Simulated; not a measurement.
# Angle-resolved view of the (111) face of rock-salt LuP (6-atom slab), part 4 of 4

Aim: the bands that angle-resolved photoemission would see on the (111) face of rock-salt LuP (6-atom slab), and the vacuum level.

DFT, PBEsol, plane-wave PAW, default files, scalar-relativistic (the session's first sound run).

So far. Step 5 (With spin–orbit coupling): Of the bands kept, 6 cross the Fermi level on this path (spinor bands, one electron each). Step 6 (A slab without images along the normal): The work function move by 0.00 eV at most against the base run, and the converged energy is the same to the last digits.

## 7. Constant-energy maps

Analysers record intensity over the zone at fixed energy, so the same weights are taken on a square grid of wave vectors.

Input file input.yaml:

```yaml
crystal:
  lattice:
    - [3.9058563104, 0.0, 0.0]
    - [1.9529281552, 3.3825707883, 0.0]
    - [0.0, 0.0, 21.9727958075]
  atoms:
    - { symbol: Lu, position: [0.0, 0.0, 0.6679761266] }
    - { symbol: P, position: [0.6666666667, 0.6666666667, 0.6049464356] }
    - { symbol: Lu, position: [0.3333333333, 0.3333333333, 0.5302325435] }
    - { symbol: P, position: [0.0, 0.0, 0.4636187829] }
    - { symbol: Lu, position: [0.6666666667, 0.6666666667, 0.391145453] }
    - { symbol: P, position: [0.3333333333, 0.3333333333, 0.318575754] }
kpoints:
  mp_grid: { grid: [12, 12, 1] }
scf:
  occupations: { method: fermi_dirac, width: 0.05 }
  n_extra_bands: 9
hamiltonian:
  xc: pbesol
  pseudopotentials: { kind: paw }
output:
  forces: true
  write_potential: true
  volumetric_format: []
  eigenstates:
    kpoints:
      - [0.2838749, 0.021755, 0.0]
      - [0.343552, 0.0515935, 0.0]
      - [0.4032291, 0.0814321, 0.0]
      - [0.4629062, 0.1112706, 0.0]
      - [-0.4774167, 0.1411091, 0.0]
      - [-0.4177396, 0.1709477, 0.0]
      # [... 162 more points ...]
      - [-0.0596771, -0.0298385, 0.0]
      - [0.0, 0.0, 0.0]
    e_range: [-3.0, 1.5]
    unfold:
      supercell_matrix: [[1, 0, 0], [0, 1, 0], [0, 0, 1]]
      layers:
        axis: 3
        edges: [0.136532, 0.427382, 0.427482, 0.567489, 0.567589, 0.850019]
efield:
  axis: 3
  dipole_correction: true
```

Started as:

```
$ dft run input.yaml --threads 4 --pin off --max-ram 12288MiB --backend cpu --events-out ev --progress --plain --runs-dir out
```

Numbers of over 12 decimals in the logs are rounded to 6 here.

The log of the run:

```text
[...]
Crystal: 6 atoms, lattice volume = 290.301 Å³
Basis set: ecut = 420 eV, 5761 PW (Γ), exchange–correlation on 54×54×300 points (8 copies of the dense FFT grid, shifted against one another)
Bands: 54, of which v1, the nominal top of the filled ones, is band 45 counted from 1 (44 counted from 0)
Symmetry: 6 space group operations
[...]
k-points: 19 of 144 (time reversal used)
[...]
SCF iter   1: F=—  HF=-46059.368476 eV  |F-HF|=—  |Δ(HF+E_count)|=         —  Δρ=3.67e-3  dr2=1.40e-1  ethr=1.77e-3  p=0.192 e·Å  D=1.19e-1 V/Å  ΔV_dip=-2.62 eV  dr2_dipole=1.26e-2  V_vac-E_F(+/−)=3.71/6.33 eV  ⟨swp⟩=9.3  Hψ=5069  notcnv=0  defer=13
[...]
SCF iter  10: F=-46059.340974 eV  HF=-46059.340973 eV  |F-HF|=2.27e-8  |Δ(HF+E_count)|=   1.34e-7  Δρ=4.02e-6  dr2=8.24e-8  ethr=1.11e-10  p=0.161 e·Å  D=1.00e-1 V/Å  ΔV_dip=-2.21 eV  dr2_dipole=6.35e-10  V_vac-E_F(+/−)=3.99/6.20 eV  ⟨swp⟩=21.2  Hψ=11465  notcnv=0
[...]
SCF 1 converged in 10 iterations: F = -46059.340974 eV  dr2 = 8.24e-8
[...]
SCF converged after 10 iterations
Free energy (F): -46059.340974 eV
[...]
Internal energy: -46059.288352 eV  (E = F + TS)
E sigma→0 (E₀):  -46059.314663 eV
Entropy (-TS):   -0.052622 eV (-8.770 meV/atom)
Fermi energy:    2.721406 eV
Dipole field:    D = 0.100383 V/Å  (p = 0.161045 e·Å, saw-weighted, corrected)
Work function:   Φ+ = 3.9925 eV   Φ− = 6.1989 eV
[...]
--- Forces (eV/Å), atoms counted from 1 ---
  atom   1  Lu     0.00000000     0.00000000     0.01535944
  atom   2  P     -0.00000000     0.00000000     0.00956279
  atom   3  Lu     0.00000000     0.00000000    -0.02100685
  atom   4  P     -0.00000000    -0.00000000     0.00853961
  atom   5  Lu     0.00000000     0.00000000    -0.61369599
  atom   6  P     -0.00000000     0.00000000     0.60114480
  max |Σ_I F_I| component: 9.62e-5 eV/Å
--- Band table (eV; the first three rows and the last of 19) ---
  k-point 0: bands = [... 41 lower, 1.3446, 1.9647, 2.7561, 3.1737, 3.1737, 4.0482, 4.0482, 4.3925, ... 5 higher]
  k-point 1: bands = [... 41 lower, 1.3125, 2.1051, 2.5183, 3.1027, 3.1226, 3.8706, 4.0776, 4.3015, ... 5 higher]
  k-point 2: bands = [... 41 lower, 1.2226, 1.9103, 2.3455, 2.8500, 2.9965, 3.4815, 4.1943, 4.2975, ... 5 higher]
  k-point 18: bands = [... 41 lower, 0.4442, 1.1748, 1.5760, 2.3468, 2.9572, 3.5998, 4.7053, 5.2083, ... 5 higher]
```

Wall time 39 s (4 threads of Intel Xeon 6975P-C (Granite Rapids), shared host); peak memory 1.6 GiB; 2.6 min of CPU time.

Numbers from this step:

| Quantity | Value |
| --- | --- |
| Fermi energy | 2.721 eV |
| work function, upper face | 3.991 eV |

A(k, E = +0.00 eV), top over kx and ky. Zero: Fermi level; centre [0, 0, 0]; axes [1, 0, 0], [0, 1, 0].

Values in eV⁻¹, 12 rows by 16 columns, each cell a mean:
```
0.93 2.08 1.50 0.99 1.12 1.79 1.51 1.85 1.85 1.51 1.79 1.12 0.99 1.50 2.08 0.93
1.09 2.02 2.21 1.06 0.62 0.92 0.93 0.87 0.87 0.93 0.92 0.62 1.06 2.21 2.02 1.09
0.91 2.13 1.21 0.95 1.38 2.12 1.86 1.98 1.98 1.86 2.12 1.38 0.95 1.21 2.13 0.91
1.92 1.82 0.86 1.13 1.85 1.96 1.55 0.85 0.85 1.55 1.96 1.85 1.13 0.86 1.82 1.92
1.84 0.99 0.91 1.92 1.43 0.82 0.82 0.56 0.56 0.82 0.82 1.43 1.92 0.91 0.99 1.84
0.90 0.84 1.72 2.11 1.32 0.76 0.46 0.75 0.75 0.46 0.76 1.32 2.11 1.72 0.84 0.90
0.90 0.84 1.72 2.11 1.32 0.76 0.46 0.75 0.75 0.46 0.76 1.32 2.11 1.72 0.84 0.90
1.84 0.99 0.91 1.92 1.43 0.82 0.82 0.56 0.56 0.82 0.82 1.43 1.92 0.91 0.99 1.84
1.92 1.82 0.86 1.13 1.85 1.96 1.55 0.85 0.85 1.55 1.96 1.85 1.13 0.86 1.82 1.92
0.91 2.13 1.21 0.95 1.38 2.12 1.86 1.98 1.98 1.86 2.12 1.38 0.95 1.21 2.13 0.91
1.09 2.02 2.21 1.06 0.62 0.92 0.93 0.87 0.87 0.93 0.92 0.62 1.06 2.21 2.02 1.09
0.93 2.08 1.50 0.99 1.12 1.79 1.51 1.85 1.85 1.51 1.79 1.12 0.99 1.50 2.08 0.93
```
Columns: kx (Å⁻¹) from -1.15 to 1.15; rows upwards: ky (Å⁻¹) from -1.15 to 1.15.

A(k, E = -0.50 eV), top over kx and ky. Zero: Fermi level; centre [0, 0, 0]; axes [1, 0, 0], [0, 1, 0].

Ten even steps from '_' (0.085 eV⁻¹) to '@' (0.933 eV⁻¹):
```
@@--......::....::--..........--::....::......--@@
++++::::::________::__________::________::::::++++
::%%++==..________::__________::________..==++%%::
--##==--..________::__________::________..--==##--
##==::..::..____..::..______..::..____..::..::==##
##::..____..::::----..........----::::..____..::##
--..________..::==++----------++==::..________..--
::..__________..==%%**##@@##**%%==..__________..::
::..________..::**--::==##==::--**::..________..::
--::..____..::==%%====##@@##====%%==::..____..::--
____..::....::%%**%%@@%%%%%%@@%%**%%::....::..____
______..----++++==%%@@**==**@@%%==++++----..______
________--++##----##%%==::==%%##----##++--________
______..----++++==%%@@**==**@@%%==++++----..______
____..::....::%%**%%@@%%%%%%@@%%**%%::....::..____
--::..____..::==%%====##@@##====%%==::..____..::--
::..________..::**--::==##==::--**::..________..::
::..__________..==%%**##@@##**%%==..__________..::
--..________..::==++----------++==::..________..--
##::..____..::::----..........----::::..____..::##
##==::..::..____..::..______..::..____..::..::==##
--##==--..________::__________::________..--==##--
::%%++==..________::__________::________..==++%%::
++++::::::________::__________::________::::::++++
@@--......::....::--..........--::....::......--@@
```
Columns: kx (Å⁻¹) from -1.15 to 1.15; rows upwards: ky (Å⁻¹) from -1.15 to 1.15.

Levels are drawn here with a half width of 0.1 eV, so heights of A(k,E) don't compare between steps with other widths.

In the map at +0.00 eV the intensity peaks 1.12 Å⁻¹ from the map's centre (the map runs past the first zone), and 74 % of the points pass 30 % of that peak; the grid step of 0.10 Å⁻¹ is coarse against sharp contours.

## 8. Spin texture

This step: DFT, PBEsol, plane-wave PAW, default files, with spin-orbit coupling.

With spinors each state has a spin direction, which spin-resolved photoemission measures; a small grid round the zone centre shows its winding.

input.yaml, the sections that differ from step 7:

```yaml
kpoints:
  mp_grid: { grid: [12, 12, 1] }
  band_path:
    path:
      - [-0.0932455, -0.1273757, 0.0]
      - [-0.0699341, -0.11572, 0.0]
      - [-0.0466227, -0.1040643, 0.0]
      - [-0.0233114, -0.0924086, 0.0]
      - [0.0, -0.0807529, 0.0]
      - [0.0233114, -0.0690972, 0.0]
      # [... 73 more points ...]
      - [0.0699341, 0.11572, 0.0]
      - [0.0932455, 0.1273757, 0.0]
    npoints: 1
scf:
  occupations: { method: fermi_dirac, width: 0.05 }
  n_extra_bands: 18
hamiltonian:
  xc: pbesol
  pseudopotentials: { kind: paw_fr }
output:
  forces: true
  write_potential: true
  volumetric_format: []
  fatbands: true
magnetization:
  noncollinear: true
  spin_orbit: true
# crystal, efield: as in step 7
```

The log of the run:

```text
[...]
Crystal: 6 atoms, lattice volume = 290.301 Å³
Basis set: ecut = 420 eV, 5761 PW (Γ), exchange–correlation on 54×54×300 points (8 copies of the dense FFT grid, shifted against one another)
Bands: 108, of which v1, the nominal top of the filled ones, is band 90 counted from 1 (89 counted from 0)
Symmetry: 6 space group operations + 6 with time reversal
[...]
k-points: 19 of 144 (time reversal used)
Projection manifold: j_resolved (fully-relativistic pseudo-atomic orbitals)
[...]
SCF iter   1: F=—  HF=-46113.212579 eV  |F-HF|=—  |Δ(HF+E_count)|=         —  Δρ=3.31e-2  dr2=4.50e1  dr2_m=0.00e0 (ungated)  ethr=3.10e-3  |M|=0.00e0 ∫|m|=0.00e0 μB  |m|>n=0.0e0 m-floor=0.0e0 τ_xc=0.0e0  β_m=1.00  p=0.000 e·Å  D=6.59e-8 V/Å  ΔV_dip=-0.00 eV  dr2_dipole=2.73e1  V_vac-E_F(+/−)=6.85/6.85 eV  ⟨swp⟩=8.1  Hψ=11359  notcnv=0  defer=34
[...]
SCF iter  21: F=-46109.650486 eV  HF=-46109.650487 eV  |F-HF|=1.08e-7  |Δ(HF+E_count)|=   4.50e-8  Δρ=3.86e-6  dr2=4.90e-8  dr2_m=0.00e0 (ungated)  ethr=1.11e-10  |M|=0.00e0 ∫|m|=0.00e0 μB  |m|>n=0.0e0 m-floor=0.0e0 τ_xc=0.0e0  p=0.161 e·Å  D=1.00e-1 V/Å  ΔV_dip=-2.21 eV  dr2_dipole=1.34e-8  V_vac-E_F(+/−)=3.99/6.20 eV  ⟨swp⟩=13.3  Hψ=22124  notcnv=0
[...]
SCF 1 converged in 21 iterations: F = -46109.650486 eV  dr2 = 4.90e-8
[...]
SCF converged after 21 iterations
Magnetization: |M| = 0.0000 μB,  M = (+0.0000, +0.0000, +0.0000) μB
Absolute magnetization: 0.0000 μB (∫|m|)
  site 0: m = (+0.0000, +0.0000, +0.0000) μB, |m| = 0.0000 μB  (R = 1.09 Å)
  site 1: m = (+0.0000, +0.0000, +0.0000) μB, |m| = 0.0000 μB  (R = 1.09 Å)
  site 2: m = (+0.0000, +0.0000, +0.0000) μB, |m| = 0.0000 μB  (R = 1.11 Å)
  site 3: m = (+0.0000, +0.0000, +0.0000) μB, |m| = 0.0000 μB  (R = 1.11 Å)
  site 4: m = (+0.0000, +0.0000, +0.0000) μB, |m| = 0.0000 μB  (R = 1.14 Å)
  site 5: m = (+0.0000, +0.0000, +0.0000) μB, |m| = 0.0000 μB  (R = 1.14 Å)
Free energy (F): -46109.650486 eV
[...]
Internal energy: -46109.598856 eV  (E = F + TS)
E sigma→0 (E₀):  -46109.624671 eV
Entropy (-TS):   -0.051631 eV (-8.605 meV/atom)
Fermi energy:    2.715567 eV
Dipole field:    D = 0.100615 V/Å  (p = 0.161417 e·Å, saw-weighted, corrected)
Work function:   Φ+ = 3.9924 eV   Φ− = 6.2039 eV
[...]
--- Forces (eV/Å), atoms counted from 1 ---
  atom   1  Lu     0.00000000     0.00000000    -0.01694282
  atom   2  P     -0.00000000     0.00000000     0.00946683
  atom   3  Lu    -0.00000000     0.00000000    -0.01235029
  atom   4  P      0.00000000     0.00000000     0.00209720
  atom   5  Lu    -0.00000000     0.00000000    -0.60807473
  atom   6  P      0.00000000     0.00000000     0.62584380
  max |Σ_I F_I| component: 4.00e-5 eV/Å
--- Band table (eV; the first three rows and the last of 19) ---
  k-point 0: bands = [... 86 lower, 2.7559, 2.7559, 3.1559, 3.1559, 3.1825, 3.1825, 4.0075, 4.0075, ... 14 higher]
  k-point 1: bands = [... 86 lower, 2.5185, 2.5189, 3.0584, 3.0925, 3.1349, 3.1499, 3.8482, 3.8603, ... 14 higher]
  k-point 2: bands = [... 86 lower, 2.3236, 2.3626, 2.8152, 2.8770, 2.9791, 3.0078, 3.4588, 3.5091, ... 14 higher]
  k-point 18: bands = [... 86 lower, 1.5481, 1.6027, 2.3290, 2.3650, 2.9251, 2.9761, 3.5447, 3.6629, ... 14 higher]
```

Elapsed: 3.7 min, on 4 threads; peak memory 3.4 GiB; 15 min of CPU time.

This step gave:

```
free energy               : -46109.6505 eV
energy at zero smearing   : -46109.6247 eV
smearing term TS          : 0.05163 eV
Fermi energy              : 2.716 eV
work function, upper face : 3.994 eV
work function, lower face : 6.203 eV
```

Band 86 along the map's middle row and column:

| kx (1/Å) | ky (1/Å) | E (eV) | <σx> | <σy> | <σz> |
| --- | --- | --- | --- | --- | --- |
| 0.00 | -0.15 | -0.61 | 1.00 | 0.00 | 0.00 |
| 0.00 | -0.11 | -0.65 | 1.00 | 0.00 | 0.00 |
| 0.00 | -0.07 | -0.69 | 1.00 | 0.00 | 0.00 |
| 0.00 | -0.04 | -0.73 | 1.00 | 0.00 | 0.00 |
| -0.15 | 0.00 | -0.61 | 0.00 | -0.96 | 0.25 |
| -0.11 | 0.00 | -0.65 | 0.00 | -0.99 | 0.10 |
| -0.07 | 0.00 | -0.69 | 0.00 | -1.00 | 0.04 |
| -0.04 | 0.00 | -0.73 | 0.00 | -1.00 | 0.01 |
| 0.00 | 0.00 | -0.75 | 0.10 | -0.71 | -0.69 |
| 0.04 | 0.00 | -0.73 | 0.00 | 1.00 | -0.01 |
| 0.07 | 0.00 | -0.69 | 0.00 | 1.00 | -0.04 |
| 0.11 | 0.00 | -0.65 | 0.00 | 0.99 | -0.10 |
| 0.15 | 0.00 | -0.61 | 0.00 | 0.96 | -0.25 |
| 0.00 | 0.04 | -0.73 | -1.00 | 0.00 | 0.00 |
| 0.00 | 0.07 | -0.69 | -1.00 | 0.00 | 0.00 |
| 0.00 | 0.11 | -0.65 | -1.00 | 0.00 | 0.00 |
| 0.00 | 0.15 | -0.61 | -1.00 | 0.00 | 0.00 |

Over the map, band 86 has a mean tangential spin of +0.81, a mean radial spin of -0.00 and a mean |σz| of 0.24, a Rashba-like winding. Bands are counted by energy, so a crossing mixes characters, and in degenerate pairs only the sum is defined.

## 9. What came out

```json
{
  "work function": "3.99 eV (other face 6.20 eV)",
  "states held at the top": "0.24 eV at K (98 % in the top region); 0.39 eV at M (92 % in the top region); 2.49 eV at K (94 % in the top region)",
  "Lu 5d centre of the filled part above −10 eV, from the plotted curve, layer 1": "-2.08 eV",
  "Lu 5d centre of the filled part above −10 eV, from the plotted curve, layer 3": "-3.16 eV"
}
```

What this shows: The Fermi level of the (111) face of rock-salt LuP (6-atom slab) lies 3.99 eV (other face 6.20 eV) below the vacuum. 3 levels of weight over 0.3 between −3.0 and 2.7 eV at the labelled points keep to the outer layers (over 60 % in the top region, under 6 % in the middle), as surface states do (in so thin a slab a quantum-well level with a node in the middle can look the same); of these the nearest to the zero is at 0.24 eV (K), an empty state that only inverse or two-photon photoemission would see. At 21.2 eV the valence spectrum has its highest listed peaks within 10.8 eV at 0.2 eV (Lu 5d), 2.5 eV (Lu 5d), 4.0 eV (mixed, Lu 5d leading), 4.7 eV (mixed, Lu 4f leading) and 5.7 eV (Lu 4f). At 1486.7 eV the valence spectrum has its highest listed peaks within 13 eV at 4.2 eV (Lu 4f), 4.7 eV (Lu 4f) and 5.7 eV (Lu 4f). The shell named is the one with most of the intensity, cross sections included, not always the one with most states there. With spin-orbit coupling on, the work function stays within 0.02 eV. With Coulomb interaction cut along the normal, the work function stays within 0.02 eV. The structure comes from a computed Materials Project entry, not from a measurement. Semilocal functionals put filled localised shells such as Lu 4f too near the top of the filled states. Small or evenly spaced maxima in the DOS and spectra can be ripples of the k-mesh or the slab's few quantum-well levels. The slab's own atoms span 7.7 Å, so bulk bands appear as a few quantum-well levels, and states of the two faces can mix. The program warns of density or levels in the vacuum in some of these runs, so vacuum levels and energy differences can be a little off.

[Logs are printed without paths, hosts, clocks, repeated set-up lines and the standing remarks that a program may print on its own settings, such as how far it seeks lower states.]

[Hosts, paths, dates, database ids (printed as entryN), source tags and the programs' standing remarks are cut or masked in the printed files.]

[Maps of the electrostatic potential energy from the program leave out the sawtooth potential of an applied field or a dipole correction, so their vacuum need not be flat; work functions include it.]
